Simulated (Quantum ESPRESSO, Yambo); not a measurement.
AlN (P6_3mc), treated twice.

The database entry behind the starting cell differs from later determinations by our own check (inner coordinate u about 0.002 short), so it need not match the best structure at ambient conditions.

```xyz
4
Lattice="3.1130 0.0000 0.0000 -1.5565 2.6959 0.0000 0.0000 0.0000 4.9810" Properties=species:S:1:pos:R:3 pbc="T T T"
Al    0.0000    1.7973    0.0000
Al    1.5565    0.8986    2.4905
N     0.0000    1.7973    1.8928
N     1.5565    0.8986    4.3833
```

The cell and positions come from the Crystallography Open Database and are kept as given unless a step says otherwise.

The first (Yambo, G0W0 on PBE, norm-conserving files, 3×3×4 mesh, 102 bands, screening to 129.3 eV, Godby-Needs plasmon pole) moved the gap on the mesh from 4.22 eV to 5.50 eV.

What gap does the second give (Yambo, evGW0 on PBE, norm-conserving files, 3×3×4 mesh, 102 bands, screening to 129.3 eV, Godby-Needs plasmon pole, carried to self-consistency)?

5.70 eV, that is +0.20 eV from the first. Updating the levels in G widens the gap a little.

The 3×3×4 mesh is coarse for this cell, which bears on the long-range parts of exchange and screening.

Wall times in the study that this comes from, which may hold more runs than are used here (PBE, AlN, 4 atoms, cutoff 72 Ry), all on 4 MPI ranks of Arm Neoverse V1, shared host:

| program | run | k-mesh | bands | wall time |
| --- | --- | --- | --- | --- |
| Quantum ESPRESSO's pw.x | SCF | 6×6×4 | – | 6 s |
| Quantum ESPRESSO's pw.x | states at fixed density | 3×3×4 | 102 | 7.5 s |

Each time is that of one step. Some steps read the files of earlier runs, which need not all be listed here.

[Paths, hosts, dates, memory and timing lines, banners, echoed tables and standing remarks are left out of the program output.]

[Logs are printed without paths, hosts, clocks, repeated set-up lines and the standing remarks that a program may print on its own settings, such as how far it seeks lower states.]

[Runs of the session that timed out or met a known fault of the program may be left out.]

[Hosts, paths, dates, database ids (printed as entryN), source tags and the programs' standing remarks are cut or masked in the printed files.]

[This study's Quantum ESPRESSO runs used version 7.5.]
